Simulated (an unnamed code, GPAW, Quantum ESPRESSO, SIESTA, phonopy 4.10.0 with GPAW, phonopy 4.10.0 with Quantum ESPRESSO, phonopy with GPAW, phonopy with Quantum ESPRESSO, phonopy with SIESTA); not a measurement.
## HgBr (Kuzminite): zone-centre modes from displaced atoms

Is this structure of HgBr (Kuzminite) stable at the zone centre, and do the programs agree?

Method: DFT LDA, plane waves, GBRV ultrasoft pseudopotentials (first level), in Quantum ESPRESSO 7.5.

Report form: the programs' logs are mostly left out.

The database entry behind the starting cell is an old determination (1926), so it need not match the best structure at ambient conditions.

**1. The starting structure**

Symmetry: I4/mmm, No. 139, tetragonal system. The conventional cell has a = 4.660 Å, b = 4.660 Å, c = 11.120 Å, α = 90.00°, β = 90.00°, γ = 90.00°. Nearest to Hg lie 5 Br at 2.57 to 3.32 Å and 1 Hg at 2.58 Å. Br has 5 Hg at 2.57 to 3.32 Å nearest. Farther neighbours and most contacts between anions are not listed.

**2. A probe with smearing**

A cheap run with smearing and empty bands tells whether the crystal has a gap, which sets the smearing width and the k meshes later on.

This step: DFT LDA, scalar-relativistic, plane waves, PAW; PAW set soft_1 (unnamed code).

Input file input.yaml:

```yaml
crystal:
  lattice:
    - [-2.33, 2.33, 5.56]
    - [2.33, -2.33, 5.56]
    - [2.33, 2.33, -5.56]
  atoms:
    - { symbol: Hg, position: [0.116, 0.116, 0.0] }
    - { symbol: Hg, position: [0.884, 0.884, 0.0] }
    - { symbol: Br, position: [0.347, 0.347, 0.0] }
    - { symbol: Br, position: [0.653, 0.653, 0.0] }
kpoints:
  mp_grid: { grid: [6, 6, 6] }
hamiltonian:
  xc: lda
  pseudopotentials: { kind: paw, paw: { folder: soft_1 }, xc_functional: pbe }
scf:
  occupations: { method: gaussian, width: 0.1 }
output:
  forces: true
  stress: true
  eigenvalues: true
```

The run is started by

```console
$ dft run input.yaml --threads 4 --pin off --max-ram 9216MiB --backend cpu --events-out ev --progress --plain --runs-dir out
```

Wall time 3.9 s (4 threads of Arm Neoverse V1, shared host); peak memory 0.44 GiB.

Worked out from the results:

```
pressure          : -2.242 GPa
gap on the k-mesh : 1.806 eV
volume per atom   : 30.18 Å³
```

A gap of 1.8 eV opens on this mesh, so the crystal is taken as an insulator; the start stands at -2.2 GPa.

**3. The level's own cell, Quantum ESPRESSO LDA**

A level has its own equilibrium cell, which is sought here; levels that aren't relaxed below take the first one's cell. Plane waves with GBRV ultrasoft potentials: the basis doesn't move with the atoms and converges with the cutoff.

This step: DFT LDA, plane waves, GBRV ultrasoft pseudopotentials (Quantum ESPRESSO 7.5).

Input file relax.py:

```python
import os
import numpy as np
from ase.io import read, write
from ase.calculators.espresso import Espresso, EspressoProfile
from ase.constraints import FixSymmetry
from ase.optimize import BFGS
from ase.filters import FrechetCellFilter

def calculator(label):
    return Espresso(profile=EspressoProfile(command='mpirun -n 4 pw.x -nk 4', pseudo_dir=os.path.abspath('pseudo')), directory=label,
                    pseudopotentials={'Hg': 'Hg.upf', 'Br': 'Br.upf'}, kpts=(8, 8, 8),
                    input_data=dict(ecutwfc=54.0, ecutrho=324.0, occupations='smearing', smearing='gaussian', degauss=0.002, conv_thr=1e-10,
                                    mixing_beta=0.7, electron_maxstep=200, tprnfor=True, tstress=True, disk_io='none'))

atoms = read('POSCAR')
atoms.set_constraint(FixSymmetry(atoms, symprec=1e-3))
atoms.calc = calculator('relax')
opt = BFGS(FrechetCellFilter(atoms), trajectory='relax.traj')
if not opt.run(fmax=0.002, steps=80):
    raise RuntimeError('relaxation not converged')
print('cell', atoms.cell.cellpar().round(4), 'volume per atom', round(atoms.get_volume() / len(atoms), 4))
```

Input file POSCAR:

```
Hg Br
 1.0000000000000000
    -2.3300000000000001    2.3300000000000001    5.5599999999999996
     2.3300000000000001   -2.3300000000000001    5.5599999999999996
     2.3300000000000001    2.3300000000000001   -5.5599999999999996
 Hg  Br 
   2   2
Direct
  0.1160000000000000  0.1160000000000000  0.0000000000000000
  0.8840000000000000  0.8840000000000000  0.0000000000000000
  0.3470000000000000  0.3470000000000000  0.0000000000000000
  0.6530000000000000  0.6530000000000001  0.0000000000000000
```

The run is started by

```console
$ python relax.py
```

Step by step:

| step | energy less that of the first step (eV) | largest force (eV/Å) | volume (Å³) |
| --- | --- | --- | --- |
| 1 | 0.0000 | 0.1710 | 120.74 |
| 2 | -0.0080 | 0.1233 | 120.20 |
| 3 | -0.0321 | 0.2134 | 116.46 |
| 4 | -0.0349 | 0.1831 | 116.30 |
| 5 | -0.0586 | 0.2815 | 112.21 |
| 6 | -0.0616 | 0.2238 | 111.01 |
| 7 | -0.0636 | 0.0817 | 110.24 |
| 8 | -0.0641 | 0.0542 | 110.28 |
| 9 | -0.0643 | 0.0486 | 110.35 |
| 10 | -0.0647 | 0.0797 | 110.44 |
| 11 | -0.0654 | 0.0989 | 110.50 |
| 12 | -0.0661 | 0.0782 | 110.45 |
| 13 | -0.0664 | 0.0301 | 110.32 |
| 14 | -0.0664 | 0.0047 | 110.25 |
| 15 | -0.0664 | 0.0004 | 110.23 |

```csv
"conventional cell, symmetrised",before,after,change
a (Å),4.660,4.460,-4.3 %
b (Å),4.660,4.460,-4.3 %
c (Å),11.120,11.082,-0.3 %
volume (Å³/atom),30.18,27.56,-8.7 %
```

Final coordinates:

```
CELL_PARAMETERS angstrom
-2.23008 2.23008 5.54115
2.23008 -2.23008 5.54115
2.23008 2.23008 -5.54115
ATOMIC_POSITIONS crystal
Hg 0.11545 0.11545 0.00000
Hg 0.88455 0.88455 0.00000
Br 0.34696 0.34696 0.00000
Br 0.65304 0.65304 0.00000
```

Numbers from this step:

```yaml
volume_per_atom: 27.56 Å³
```

The cutoff is raised for this step, since the stress converges more slowly than the forces and a low one would shrink the cell.

**4. Forces on displaced atoms, Quantum ESPRESSO LDA (own cell)**

At the zone centre all cells move alike, so single atoms of the unit cell are moved, by 0.02 Å along the few directions that symmetry leaves unlike.

Input file forces.py:

```python
import os
import numpy as np
from ase.io import read, write
from ase.calculators.espresso import Espresso, EspressoProfile
from glob import glob

def calculator(label):
    return Espresso(profile=EspressoProfile(command='mpirun -n 4 pw.x -nk 4', pseudo_dir=os.path.abspath('pseudo')), directory=label,
                    pseudopotentials={'Hg': 'Hg.upf', 'Br': 'Br.upf'}, kpts=(8, 8, 8),
                    input_data=dict(ecutwfc=40.0, ecutrho=240.0, occupations='smearing', smearing='gaussian', degauss=0.002, conv_thr=1e-10,
                                    mixing_beta=0.7, electron_maxstep=200, tprnfor=True, tstress=False, disk_io='none'))

forces = []
for name in sorted(glob('POSCAR-*')):
    atoms = read(name, format='vasp')
    atoms.calc = calculator(name.replace('POSCAR', 'disp'))
    forces.append(atoms.get_forces())
    print(name, 'energy', round(atoms.get_potential_energy(), 6), 'eV  largest force', round(float(abs(forces[-1]).max()), 5), 'eV/A', flush=True)
np.save('forces.npy', np.array(forces))
```

Input file POSCAR:

```
Hg Br
 1.0000000000000000
    -2.2300792999999985    2.2300793000000017    5.5411490000000008
     2.2300793000000017   -2.2300793000000003    5.5411490000000008
     2.2300793000000017    2.2300793000000030   -5.5411489999999990
 Hg  Br 
   2   2
Direct
  0.1154515000000000  0.1154515000000000 -0.0000000000000000
  0.8845484999999998  0.8845484999999998  0.0000000000000000
  0.3469603999999999  0.3469604000000000  0.0000000000000000
  0.6530396000000001  0.6530396000000001 -0.0000000000000000
```

Input file displace.py:

```python
import phonopy
from phonopy.interface.calculator import read_crystal_structure, write_supercells_with_displacements

cell, info = read_crystal_structure('POSCAR', interface_mode='vasp')
ph = phonopy.Phonopy(cell, supercell_matrix=[1, 1, 1], primitive_matrix='P')
ph.generate_displacements(distance=0.02)
write_supercells_with_displacements('vasp', ph.supercell, ph.supercells_with_displacements)
ph.save('phonopy_disp.yaml')
print(len(ph.supercells_with_displacements), 'displaced supercells of', len(ph.supercell), 'atoms')
```

The run is started by

```console
$ python displace.py
$ python forces.py
```

The largest force components lie between 0.10 and 0.28 eV/Å. The forces are taken at 40 Ry, well under the cutoff of the relaxation, so they carry a larger basis error.

**5. From forces to phonons, Quantum ESPRESSO LDA (own cell)**

Forces over shifts give the constants, symmetry fills in the rest, and the drift of the forces is removed so that the acoustic modes vanish at Γ.

Input file phonons.py:

```python
import numpy as np
import phonopy

ph = phonopy.load('phonopy_disp.yaml', produce_fc=False, is_nac=False)
f = np.load('forces.npy')
ph.forces = f - f.mean(axis=1, keepdims=True)
ph.produce_force_constants()
ph.symmetrize_force_constants()
ph.run_qpoints([[0, 0, 0]])
print('THz', np.round(ph.qpoints.frequencies[0], 3))
ph.set_irreps([0, 0, 0], degeneracy_tolerance=0.05)
ph.show_irreps()
```

The run is started by

```console
$ python phonons.py
```

Numbers from this step:

| Item | Value |
| --- | --- |
| highest optical zone-centre mode (no LO-TO term) | 212.0 cm⁻¹ |
| lowest optical zone-centre mode | 34.23 cm⁻¹ |

No LO-TO term; unit eigenvectors of the mass-weighted matrix. Modes at Γ, with each element's share of the kinetic energy:

```
mode  frequency (cm⁻¹)  Hg %  Br %
   1               0.0    72    28
   2               0.0    72    28
   3               0.0    72    28
   4              34.2   100     0
   5              34.2   100     0
   6              54.0    28    72
   7              54.0    28    72
   8              96.7     0   100
   9              96.7     0   100
  10             128.6    31    69
  11             156.0    28    72
  12             212.0    69    31
```

Displacements in mode 5 (34.2 cm⁻¹), the largest set to 1:
```
Hg1 -1.00 -0.05  0.00
Hg2  1.00  0.05  0.00
Br3 -0.07  0.00  0.00
Br4  0.07  0.00  0.00
```

Displacements in mode 10 (128.6 cm⁻¹), the largest set to 1:
```
Hg1  0.00  0.00 -0.42
Hg2  0.00  0.00  0.42
Br3  0.00  0.00 -1.00
Br4  0.00  0.00  1.00
```

The lowest optical mode at Γ lies at 34 cm⁻¹.

**6. The level's own cell, GPAW LDA**

A level has its own equilibrium cell, which is sought here; levels that aren't relaxed below take the first one's cell. Plane waves don't move with the atoms and converge with the cutoff; the PAW setups add fixed atomic parts.

This step: DFT LDA, scalar-relativistic, plane waves, GPAW PAW setups (GPAW 26.7.0).

Input file relax.py:

```python
import os
import numpy as np
from ase.io import read, write
from gpaw import GPAW, PW, FermiDirac
from ase.constraints import FixSymmetry
from ase.optimize import BFGS
from ase.filters import FrechetCellFilter

def calculator(label):
    return GPAW(mode=PW(650), xc='LDA', kpts={'size': (8, 8, 8), 'gamma': True}, occupations=FermiDirac(0.01),
                convergence={'forces': 1e-4, 'density': 1e-7}, maxiter=200, txt=label + '.txt')

atoms = read('POSCAR')
atoms.set_constraint(FixSymmetry(atoms, symprec=1e-3))
atoms.calc = calculator('relax')
opt = BFGS(FrechetCellFilter(atoms), trajectory='relax.traj')
if not opt.run(fmax=0.002, steps=80):
    raise RuntimeError('relaxation not converged')
print('cell', atoms.cell.cellpar().round(4), 'volume per atom', round(atoms.get_volume() / len(atoms), 4))
```

POSCAR is that of step 4.

The run is started by

```console
$ mpirun -n 4 gpaw python relax.py
```

Hardware: 4 MPI ranks.

Step by step:

| step | energy less that of the first step (eV) | largest force (eV/Å) | volume (Å³) |
| --- | --- | --- | --- |
| 1 | 0.0000 | 0.0376 | 110.23 |
| 2 | -0.0004 | 0.0283 | 110.30 |
| 3 | -0.0011 | 0.0172 | 110.65 |
| 4 | -0.0012 | 0.0168 | 110.67 |
| 5 | -0.0013 | 0.0237 | 110.75 |
| 6 | -0.0013 | 0.0225 | 110.78 |
| 7 | -0.0014 | 0.0255 | 110.83 |
| 8 | -0.0014 | 0.0157 | 110.85 |
| 9 | -0.0014 | 0.0031 | 110.85 |
| 10 | -0.0014 | 0.0023 | 110.84 |
| 11 | -0.0014 | 0.0050 | 110.83 |
| 12 | -0.0014 | 0.0084 | 110.79 |
| 13 | -0.0014 | 0.0091 | 110.74 |
| 14 | -0.0014 | 0.0054 | 110.70 |
| 15 | -0.0014 | 0.0012 | 110.69 |

```
conventional cell, symmetrised  before   after  change
                         a (Å)   4.460   4.457  -0.1 %
                         b (Å)   4.460   4.457  -0.1 %
                         c (Å)  11.082  11.145  +0.6 %
              volume (Å³/atom)   27.56   27.67  +0.4 %
```

The relaxed structure:

```
Hg Br
1.0
    -2.22843    2.22843    5.57267
     2.22843   -2.22843    5.57267
     2.22843    2.22843   -5.57267
Hg Br
2 2
Direct
  0.11520 0.11520 0.00000
  0.88480 0.88480 0.00000
  0.34641 0.34641 0.00000
  0.65359 0.65359 0.00000
```

Numbers from this step:

```
volume per atom : 27.67 Å³
```

Its volume is 0.4 % above that of the first level. The cutoff is raised for this step, since the stress converges more slowly than the forces and a low one would shrink the cell.

**7. Forces on displaced atoms, GPAW LDA (own cell)**

Input file forces.py:

```python
import os
import numpy as np
from ase.io import read, write
from gpaw import GPAW, PW, FermiDirac
from glob import glob
from ase.parallel import parprint, world

def calculator(label):
    return GPAW(mode=PW(600), xc='LDA', kpts={'size': (8, 8, 8), 'gamma': True}, occupations=FermiDirac(0.01),
                convergence={'forces': 1e-4, 'density': 1e-7}, maxiter=200, txt=label + '.txt')

forces = []
for name in sorted(glob('POSCAR-*')):
    atoms = read(name, format='vasp')
    atoms.calc = calculator(name.replace('POSCAR', 'disp'))
    forces.append(atoms.get_forces())
    parprint(name, 'energy', round(atoms.get_potential_energy(), 6), 'eV  largest force', round(float(abs(forces[-1]).max()), 5), 'eV/A', flush=True)
if world.rank == 0:
    np.save('forces.npy', np.array(forces))
```

Input file POSCAR:

```
Hg Br
 1.0000000000000000
    -2.2284257000000016    2.2284257000000030    5.5726683000000010
     2.2284256999999985   -2.2284257000000007    5.5726682999999992
     2.2284257000000007    2.2284257000000007   -5.5726683000000001
 Hg  Br 
   2   2
Direct
  0.1151953000000000  0.1151953000000000 -0.0000000000000000
  0.8848046999999999  0.8848046999999999 -0.0000000000000000
  0.3464113000000000  0.3464113000000000 -0.0000000000000000
  0.6535886999999999  0.6535886999999999 -0.0000000000000001
```

displace.py is that of step 4.

The run is started by

```console
$ python displace.py
$ mpirun -n 4 gpaw python forces.py
```

Hardware: 4 MPI ranks.

Numbers from this step:

```yaml
net_force_left_over_by_displaced_cell: 0, 1.00e-5, 1.00e-5, 0 eV/Å
```

The largest force components lie between 0.10 and 0.27 eV/Å.

**8. From forces to phonons, GPAW LDA (own cell)**

phonons.py is that of step 5.

The run is started by

```console
$ python phonons.py
```

Worked out from the results:

| Item | Value |
| --- | --- |
| highest optical zone-centre mode (no LO-TO term) | 208.5 cm⁻¹ |
| lowest optical zone-centre mode | 31.75 cm⁻¹ |

No LO-TO term; unit eigenvectors of the mass-weighted matrix. The modes at Γ (shares of kinetic energy by element, %):

```csv
mode,frequency (cm⁻¹),Hg %,Br %
1,0.0,72,28
2,0.0,72,28
3,0.0,72,28
4,31.8,100,0
5,31.8,100,0
6,52.6,28,72
7,52.6,28,72
8,96.5,0,100
9,96.5,0,100
10,127.1,30,70
11,153.1,28,72
12,208.5,70,30
```

The highest optical mode goes from 212 cm⁻¹ in the first level to 209 cm⁻¹, in a cell 0.4 % larger, which alone would push it that way.

**9. Side by side: Quantum ESPRESSO LDA GBRV ultrasoft 40 (own cell) and GPAW LDA 600 (own cell)**

Modes are matched by rank at each shared wavevector, so modes of unlike symmetry can be paired where their order differs.

Worked out from the results:

- root-mean-square difference: 2.09 cm⁻¹
- largest difference: 3.46 cm⁻¹

Mode numbers are those of the first run; the acoustic modes at Γ are left out. Frequencies side by side, by row:

```csv
q (reciprocal lattice),mode,Quantum ESPRESSO LDA GBRV ultrasoft 40 (own cell) (cm⁻¹),GPAW LDA 600 (own cell) (cm⁻¹)
0 0 0,4,34.23,31.75
0 0 0,5,34.23,31.75
0 0 0,6,54.05,52.65
0 0 0,7,54.05,52.65
0 0 0,8,96.74,96.53
0 0 0,9,96.74,96.53
0 0 0,10,128.6,127.1
0 0 0,11,156,153.1
0 0 0,12,212,208.5
```

The largest difference on the solved modes is 3.5 cm⁻¹, 1.6 % of the first level's highest frequency, between 212 and 209 cm⁻¹ as paired by rank.

**10. Relaxing the cell, SIESTA LDA DZP**

A level has its own equilibrium cell, which is sought here; levels that aren't relaxed below take the first one's cell. Strictly confined atomic orbitals (DZP) keep the basis small; forces then carry an error of the basis and a ripple from the real-space grid.

This step: DFT LDA, numerical atomic orbitals (DZP), PseudoDojo norm-conserving pseudopotentials converted to PSML (SIESTA 5.4.2).

Input file relax.py:

```python
import os
import numpy as np
from ase.io import read, write
from ase.units import Rydberg
from ase.calculators.siesta import Siesta
from ase.calculators.siesta.parameters import Species
from ase.constraints import FixSymmetry
from ase.optimize import BFGS
from ase.filters import FrechetCellFilter

def calculator(label):
    return Siesta(label='siesta', directory=label, command='mpirun -n 4 siesta < PREFIX.fdf > PREFIX.out', xc='PW92', basis_set='DZP',
                  energy_shift=0.005 * Rydberg, mesh_cutoff=800 * Rydberg, spin='non-polarized', pseudo_path=os.path.abspath('pseudo'), symlink_pseudos=True,
                  species=[Species(symbol=e, basis_set='DZP', pseudopotential=e + '.psml') for e in ['Hg', 'Br']],
                  fdf_arguments={'kgrid.MonkhorstPack': ['8 0 0 0.0', '0 8 0 0.0', '0 0 8 0.0'], 'SCF.DM.Tolerance': 1e-6, 'MaxSCFIterations': 200, 'SCF.MustConverge': True,
                                 'ElectronicTemperature': '0.01 eV', 'SCF.Mixer.Weight': 0.2, 'SCF.Mixer.History': 8, 'Diag.ParallelOverK': True,
                                 'Grid.CellSampling': ['0.5 0.5 0.0', '0.5 0.0 0.5', '0.0 0.5 0.5']})

atoms = read('POSCAR')
atoms.set_constraint(FixSymmetry(atoms, symprec=1e-3))
atoms.calc = calculator('relax')
opt = BFGS(FrechetCellFilter(atoms), trajectory='relax.traj')
if not opt.run(fmax=0.002, steps=80):
    raise RuntimeError('relaxation not converged')
print('cell', atoms.cell.cellpar().round(4), 'volume per atom', round(atoms.get_volume() / len(atoms), 4))
```

Input file POSCAR:

```
Hg Br
 1.0000000000000000
    -2.2300792999999985    2.2300793000000017    5.5411490000000008
     2.2300793000000017   -2.2300793000000003    5.5411490000000008
     2.2300793000000017    2.2300793000000030   -5.5411489999999990
 Hg  Br 
   2   2
Direct
  0.1154515000000000  0.1154515000000000 -0.0000000000000000
  0.8845484999999998  0.8845484999999998  0.0000000000000000
  0.3469603999999999  0.3469604000000000  0.0000000000000000
  0.6530396000000001  0.6530396000000001 -0.0000000000000000
```

The run is started by

```console
$ python relax.py
```

Relaxation path:

```
step  energy less that of the first step (eV)  largest force (eV/Å)  volume (Å³)
   1                                   0.0000                0.3389       110.23
   2                                  -0.0140                0.2881       109.77
   3                                  -0.1268                0.4949       102.44
   4                                  -0.1346                0.2946       101.98
   5                                  -0.1426                0.1492       101.33
   6                                  -0.1439                0.1414       101.12
   7                                  -0.1474                0.1374       100.53
   8                                  -0.1486                0.0656       100.42
   9                                  -0.1497                0.0241       100.46
  10                                  -0.1511                0.0900       100.58
  11                                  -0.1528                0.1063       100.77
  12                                  -0.1535                0.0511       100.87
  13                                  -0.1536                0.0110       100.86
  14                                  -0.1536                0.0008       100.86
```

```
conventional cell, symmetrised  before   after  change
                         a (Å)   4.460   4.229  -5.2 %
                         b (Å)   4.460   4.229  -5.2 %
                         c (Å)  11.082  11.278  +1.8 %
              volume (Å³/atom)   27.56   25.22  -8.5 %
```

The atoms that moved most (Å, as changes of fractional coordinates times the final cell):

| atom | dx | dy | dz | length |
| --- | --- | --- | --- | --- |
| Br4 | 0.000 | 0.000 | -0.020 | 0.020 |
| Br3 | 0.000 | 0.000 | 0.020 | 0.020 |
| Hg2 | 0.000 | 0.000 | 0.019 | 0.019 |
| Hg1 | 0.000 | 0.000 | -0.019 | 0.019 |

The relaxed structure:

```
Hg Br
1.0
    -2.11464    2.11464    5.63891
     2.11464   -2.11464    5.63891
     2.11464    2.11464   -5.63891
Hg Br
2 2
Direct
  0.11379 0.11379 0.00000
  0.88621 0.88621 0.00000
  0.34871 0.34871 0.00000
  0.65129 0.65129 0.00000
```

Numbers from this step:

```yaml
volume_per_atom: 25.22 Å³
```

Its volume is 8.5 % below that of the first level, more than one functional should allow: the basis or the potentials of one of the two are at fault.

(Part 1 of 2 ends here.)

[Host names and launcher messages were left out of these logs when they were recorded.]

[Logs are printed without paths, hosts, clocks, repeated set-up lines and the standing remarks that a program may print on its own settings, such as how far it seeks lower states.]

[Hosts, paths, dates, database ids (printed as entryN), source tags and the programs' standing remarks are cut or masked in the printed files.]
